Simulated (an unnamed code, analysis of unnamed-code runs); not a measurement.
# Does Br_S go to the (101) surface of LaS2?, part 2 of 2

Question: does neutral Br_S prefer the (101) surface of LaS2 or the inside, and by how much? The same defect is put at one site in each of several layers from the top towards the middle of one slab. Model: a cell of 48 host atoms with 1 S taken out and 1 Br put in.

unnamed code; plane-wave PAW DFT, PBE and LDA; a slab with vacuum, neutral defects.

So far. Step 3 (Does the supercell reconstruct?): Atoms end at most 0.00 Å from the small cell's positions, so the small cell's structure is at least a local minimum. Step 4 (The defect, layer by layer): Among the atoms that came to bonding distance: S33–S36 2.09 Å (from 3.01).

## Step 5: Energies and states

Level of this step: plane-wave PAW DFT, PBE, periodic cell with vacuum; single point of a neutral defect in a slab on the structure relaxed with PBE; PAW set soft_1 (unnamed code).

Single points on the relaxed structures give the energies, all at one sampling, and show where the defect's states lie.

The input, layer1_M1.point.pbe/input.yaml:

```yaml
crystal:
  lattice:
    - [8.287682, 0.0, 0.0]
    - [0.0, 11.623603, 0.0]
    - [0.0, 0.0, 24.0]
  atoms:
    - { symbol: La, position: [0.12290493, 0.83672784, 0.35586703] }
    - { symbol: La, position: [0.11894104, 0.32935217, 0.6045554] }
[... 4 atom lines left out ...]
    - { symbol: La, position: [0.13113859, 0.06051646, 0.70390206] }
[... 5 atom lines left out ...]
    - { symbol: S, position: [0.38585129, 0.91840229, 0.65370207] }
[... 2 atom lines left out ...]
    - { symbol: S, position: [-0.11953679, 0.95175315, 0.77123775] }
[... 3 atom lines left out ...]
    - { symbol: S, position: [0.37204066, 0.23745274, 0.67544332] }
[... 10 atom lines left out ...]
    - { symbol: La, position: [0.62267386, 0.06456069, 0.70898854] }
[... 8 atom lines left out ...]
    - { symbol: Br, position: [0.37188149, 1.04049433, 0.79815131] }
[... 7 atom lines left out ...]
    - { symbol: S, position: [0.63456055, 0.76137895, 0.56400455] }
basis:
  ecutwfc: 420
  xc_grid: 2
hamiltonian:
  xc: pbe
  pseudopotentials: { kind: paw, paw: { folder: soft_1 } }
kpoints:
  mp_grid: { grid: [2, 2, 1] }
magnetization:
  spin_polarized: true
  initial_magnetization: 1
  spin_locking: { lock_magnetization: hard }
scf:
  occupations: { method: fermi_dirac, width: 0.01 }
  max_iter: 100
output:
  forces: true
  eigenvalues: true
  eigenstates: { localisation: true }
  populations: true
checkpoint:
  write: "../layer1_M1.point.pbe.run"
  compress: false
  write_wavefunctions: false
  write_every: 100000
```

The run is started by

```bash
dft run input.yaml --threads 32 --pin off --max-ram 84787MiB --backend cuda --events-out ev --progress --plain --runs-dir out --max-vram 78GiB
```

Log:

```text
[...]
Crystal: 48 atoms, lattice volume = 2311.985 Å³
Basis set: ecut = 420 eV, 45181 PW (Γ), exchange–correlation on 120×160×324 points (8 copies of the dense FFT grid, shifted against one another)
[...]
spin=Collinear: Resta preconditioning applied to the charge; magnetization (m = ρ↑ − ρ↓) channel mixes plain (no charge-response kernel on spin).
SCF iter   2: F=—  HF=-130817.802536 eV  |F-HF|=—  |Δ(HF+E_count)|=    2.52e1  Δρ=9.40e-3 (↑9.40e-3 ↓8.53e-3)  dr2=1.32e1  dr2_m=1.48e-1  M=1.000 μB ∫|m|=1.047 μB  β_m=0.53  ethr=3.10e-3  ⟨swp⟩=3.0  H [...]
[...]
SCF iter   4: F=—  HF=-130835.771454 eV  |F-HF|=—  |Δ(HF+E_count)|=   3.36e-1  Δρ=1.02e-3 (↑9.95e-4 ↓1.02e-3)  dr2=2.44e-1  dr2_m=5.92e-4  M=1.000 μB ∫|m|=1.094 μB  β_m=0.63  ethr=1.92e-4  ⟨swp⟩=5.9   [...]
SCF iter   5: F=—  HF=-130835.747142 eV  |F-HF|=—  |Δ(HF+E_count)|=   2.43e-2  Δρ=3.37e-4 (↑3.11e-4 ↓3.37e-4)  dr2=1.29e-2  dr2_m=1.82e-4  M=1.000 μB ∫|m|=1.099 μB  β_m=0.82  ethr=6.62e-5  ⟨swp⟩=4.5   [...]
[...]
SCF 1 converged in 12 iterations: F = -130835.760217 eV  dr2 = 9.83e-9
[...]
SCF converged after 12 iterations
[...]
--- Löwdin populations: 48 sites ---
[...]
spilling = 0.003555 (of n_electrons = 369.000000)
[...]
```

Run time: 7.8 s. Hardware: 1 × NVIDIA GB200 with 32 threads of Arm Neoverse V2, shared host; peak memory 3.5 GiB.

States next to the filling edge at the first k-point, on the run's own zero (eigenstates.tsv). The participation number counts the atoms that a state is spread over, of 48; bands count from 0.

| spin | band | energy (eV) | occupation | participation | largest share on | share |
| --- | --- | --- | --- | --- | --- | --- |
| down | 178 | 0.784 | 1.00 | 10.9 | S23 | 0.19 |
| down | 179 | 0.833 | 1.00 | 12.6 | S42 | 0.17 |
| down | 180 | 0.852 | 1.00 | 12.8 | S18 | 0.21 |
| down | 181 | 0.919 | 1.00 | 15.0 | S20 | 0.13 |
| down | 182 | 0.990 | 1.00 | 8.5 | S20 | 0.30 |
| down | 183 | 1.036 | 1.00 | 7.7 | S44 | 0.30 |
| down | 184 | 1.671 | 0.00 | 6.3 | S9 | 0.30 |
| down | 185 | 2.519 | 0.00 | 28.7 | La29 | 0.07 |
| down | 186 | 3.003 | 0.00 | 19.4 | S14 | 0.13 |
| down | 187 | 3.079 | 0.00 | 21.2 | La4 | 0.10 |
| down | 188 | 3.253 | 0.00 | 26.2 | La8 | 0.07 |
| up | 179 | 0.802 | 1.00 | 13.6 | S44 | 0.17 |
| up | 180 | 0.836 | 1.00 | 8.5 | S18 | 0.26 |
| up | 181 | 0.906 | 1.00 | 13.8 | S18 | 0.16 |
| up | 182 | 0.965 | 1.00 | 10.4 | S20 | 0.25 |
| up | 183 | 1.013 | 1.00 | 7.5 | S44 | 0.31 |
| up | 184 | 1.289 | 1.00 | 7.4 | S9 | 0.25 |
| up | 185 | 2.516 | 0.00 | 28.7 | La29 | 0.07 |
| up | 186 | 2.975 | 0.00 | 15.6 | S14 | 0.16 |
| up | 187 | 3.074 | 0.00 | 21.3 | La4 | 0.10 |
| up | 188 | 3.240 | 0.00 | 26.7 | La8 | 0.07 |
| up | 189 | 3.342 | 0.00 | 17.0 | S11 | 0.11 |

Under PBE, periodic cell with vacuum at the first k-point of a 2×2×1 Γ-centred mesh, the highest filled state is spin up, spread over 7 of 48 atoms, and the lowest empty one, 0.38 eV above it, is spin down, spread over 6 of 48 atoms.

The largest moments in the atoms' spheres: S9 0.31, S36 0.15, S13 0.08, S33 0.04, S14 0.02, La3 0.01 μB.

Against the clean slab and S (S12 rings, Pnnm; not the stable S8 form) and Br (solid Br2 (Cmce)):

| layer | depth (Å) | total moment (μB) | formation energy (eV) | against the deepest layer (eV) |
| --- | --- | --- | --- | --- |
| 1 | 0.00 | 1 | -0.97 | -0.64 |
| 2 | 2.10 | 1 | -0.72 | -0.39 |
| 3 | 1.96 | 1 | -0.06 | 0.27 |
| 4 | 4.51 | 1 | -0.32 | 0.00 |

## Step 6: The same structures under LDA

LDA on the same structures tests whether the order of the layers belongs to the functional.

layer1_M1.point.lda/input.yaml, as its differences from layer1_M1.point.pbe/input.yaml of step 5:

```diff
@@ -26,4 +26,4 @@
 hamiltonian:
-  xc: pbe
-  pseudopotentials: { kind: paw, paw: { folder: soft_1 } }
+  xc: lda
+  pseudopotentials: { kind: paw, paw: { folder: soft_1 }, xc_functional: pbe }
 kpoints:
@@ -36,3 +36,3 @@
   occupations: { method: fermi_dirac, width: 0.01 }
-  max_iter: 100
+  max_iter: 80
 output:
@@ -43,3 +43,3 @@
 checkpoint:
-  write: "../layer1_M1.point.pbe.run"
+  write: "../layer1_M1.point.lda.run"
   compress: false
```

Log:

```text
[...]
Crystal: 48 atoms, lattice volume = 2311.985 Å³
Basis set: ecut = 420 eV, 45181 PW (Γ), exchange–correlation on 120×160×324 points (8 copies of the dense FFT grid, shifted against one another)
[...]
SCF iter   2: F=—  HF=-126942.678786 eV  |F-HF|=—  |Δ(HF+E_count)|=    1.73e1  Δρ=8.77e-3 (↑8.77e-3 ↓8.16e-3)  dr2=1.21e1  dr2_m=1.45e-1  M=1.000 μB ∫|m|=1.039 μB  β_m=0.51  ethr=3.10e-3  ⟨swp⟩=3.0  H [...]
SCF iter   3: F=—  HF=-126952.669938 eV  |F-HF|=—  |Δ(HF+E_count)|=    9.99e0  Δρ=2.64e-3 (↑2.49e-3 ↓2.64e-3)  dr2=6.33e-1  dr2_m=1.07e-2  M=1.000 μB ∫|m|=1.044 μB  β_m=0.70  ethr=3.10e-3  ⟨swp⟩=3.9   [...]
[...]
SCF 1 converged in 12 iterations: F = -126952.763249 eV  dr2 = 8.20e-9
[...]
SCF converged after 12 iterations
[...]
--- Löwdin populations: 48 sites ---
[...]
spilling = 0.003691 (of n_electrons = 369.000000)
[...]
```

The job ended after 7.1 s (1 × NVIDIA GB200 with 32 threads; peak memory 3.6 GiB).

Against the clean slab and S (S12 rings, Pnnm; not the stable S8 form) and Br (solid Br2 (Cmce)):

| layer | depth (Å) | total moment (μB) | formation energy (eV) | against the deepest layer (eV) |
| --- | --- | --- | --- | --- |
| 1 | 0.00 | 1 | -0.95 | -0.67 |
| 2 | 2.10 | 1 | -0.69 | -0.41 |
| 3 | 1.96 | 1 | 0.09 | 0.37 |
| 4 | 4.51 | 1 | -0.28 | 0.00 |

The highest layer obtained now stands −0.67 eV from the deepest, against −0.64 eV before.

## Step 7: Results

```
highest less deepest of the layers obtained (PBE)   : -0.64 eV
layer of the lowest energy (PBE), structures unlike : 1
highest less deepest of the layers obtained (LDA)   : -0.67 eV
layer of the lowest energy (LDA), structures unlike : 1
```

What this shows: Under PBE Br_S is 0.64 eV lower in layer 1 than in layer 4, 4.5 Å down. But host atoms moved by over 1.2 Å in layer 3 at 1 μB (2.3 Å): the surface or the defect's shell rebuilt itself there, so the layers are not compared like for like and these differences are no segregation energies. The functionals give the same layer as lowest. The clean slab's gap at this sampling is 1.31 eV. Limits: neutral states alone; one site a layer, which need not be the same crystallographic site in every layer, at most four layers; one defect on one side of the slab, 8.3 Å from its images and with no dipole correction; the deepest layer of so thin a slab is not yet bulk, and the thickness was not varied; the in-plane lattice is the database's, not relaxed here; no adsorbates, no temperature.

[Logs are printed without paths, hosts, clocks, repeated set-up lines and the standing remarks that a program may print on its own settings, such as how far it seeks lower states.]

[Hosts, paths, dates, database ids (printed as entryN), source tags and the programs' standing remarks are cut or masked in the printed files.]

[Maps of the electrostatic potential energy from the unnamed code leave out the sawtooth potential of an applied field or a dipole correction, so their vacuum need not be flat.]
